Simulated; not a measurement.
# GaN (P6_3mc): mode 6 B1 against volume, fitted and tested on a withheld row

The database entry behind the starting cell differs from later determinations by our own check (about 0.3 % short, ideal inner coordinate), so it need not match the best structure at ambient conditions.

System: GaN (P6_3mc), 2 N and 2 Ga in the cell. From the study “Phonons of GaN (P6_3mc) against volume”.

Method: DFT PBE, scalar-relativistic, plane waves, PAW; PAW set soft_1. Settings shared by all rows: cutoff 420 eV. With the field response the log warns that the k mesh is coarse for the force constants too, so the frequencies are to be taken as unconverged. These are harmonic frequencies at zero temperature: anharmonic shifts, linewidths and thermal expansion are left out. Only the zone centre was solved, so an instability at another wavevector cannot show here.

Without the LO-TO term; each mode is tracked from rest by its pattern, and modes that stay within 0.3 cm⁻¹ of each other stand once; shape and atoms are relaxed in each cell where symmetry leaves them free.

Results; the value marked ? is withheld:

```csv
volume (Å³/atom),mode 6 B1 (cm⁻¹)
10.585,?
10.82,346.58
11.055,339.55
11.29,332.61
11.526,325.77
11.643,322.38
11.761,319.01
11.996,312.33
12.231,305.70
12.467,299.12
```

**Question.** What mode 6 B1 should the row at volume = 10.585 Å³/atom hold? Fit a suitable law to the other rows.

**Law.** A mode obeys ln ω = const − γ ln V where its Grüneisen parameter γ is constant; over this range γ drifts, so a cubic in u = ln(V/11.643) is fitted. In symbols, ln ω = c0 + c1 u + c2 u² + c3 u³, with mode 6 B1 in cm⁻¹.

**Fit.** Least squares on 9 rows gives c0 = 5.77576, c1 = -1.0374, c2 = -0.77804 and c3 = -1.2127.

```csv
volume (Å³/atom),ln ω,computed,fit,computed − fit
10.82,5.8481,346.58,346.578,0.002
11.055,5.8276,339.55,339.543,0.007
11.29,5.8070,332.61,332.619,-0.009
11.526,5.7862,325.77,325.760,0.010
11.643,5.7757,322.38,322.389,-0.009
11.761,5.7652,319.01,319.009,0.001
11.996,5.7441,312.33,312.326,0.004
12.231,5.7226,305.70,305.703,-0.003
12.467,5.7008,299.12,299.106,0.014
```

At u = 0 the slope gives γ = −c1 = 1.04, and γ changes by −2 c2 = 1.56 per unit of ln V.

**Prediction.** At volume = 10.585 Å³/atom, the fit gives ln ω = 5.8686, so the law predicts 353.745 cm⁻¹. The computed value is 353.73 cm⁻¹, 0.015 below the prediction (under 0.1 % of it). The row lies beyond the fitted rows, so this is an extrapolation.

Wall times in the study that this comes from, which may hold more runs than are used here (PBE, GaN, 4 atoms, cutoff 420 eV), all on 4 threads of Arm Neoverse V2, shared host:

| run | k-mesh | runs | wall time |
| --- | --- | --- | --- |
| cell relaxation | 12×12×6 | 1 | 15 s |
| cell relaxation | 18×18×8 | 10 | 9.5 to 19 s each |
| DFPT phonons and Raman tensors | 18×18×8 | 1 | 13 min |
| DFPT phonons | 18×18×8 | 9 | 3 to 3.6 min each |

[Logs are printed without paths, hosts, clocks, repeated set-up lines and the standing remarks that a program may print on its own settings, such as how far it seeks lower states.]

[Hosts, paths, dates, database ids (printed as entryN), source tags and the programs' standing remarks are cut or masked in the printed files.]
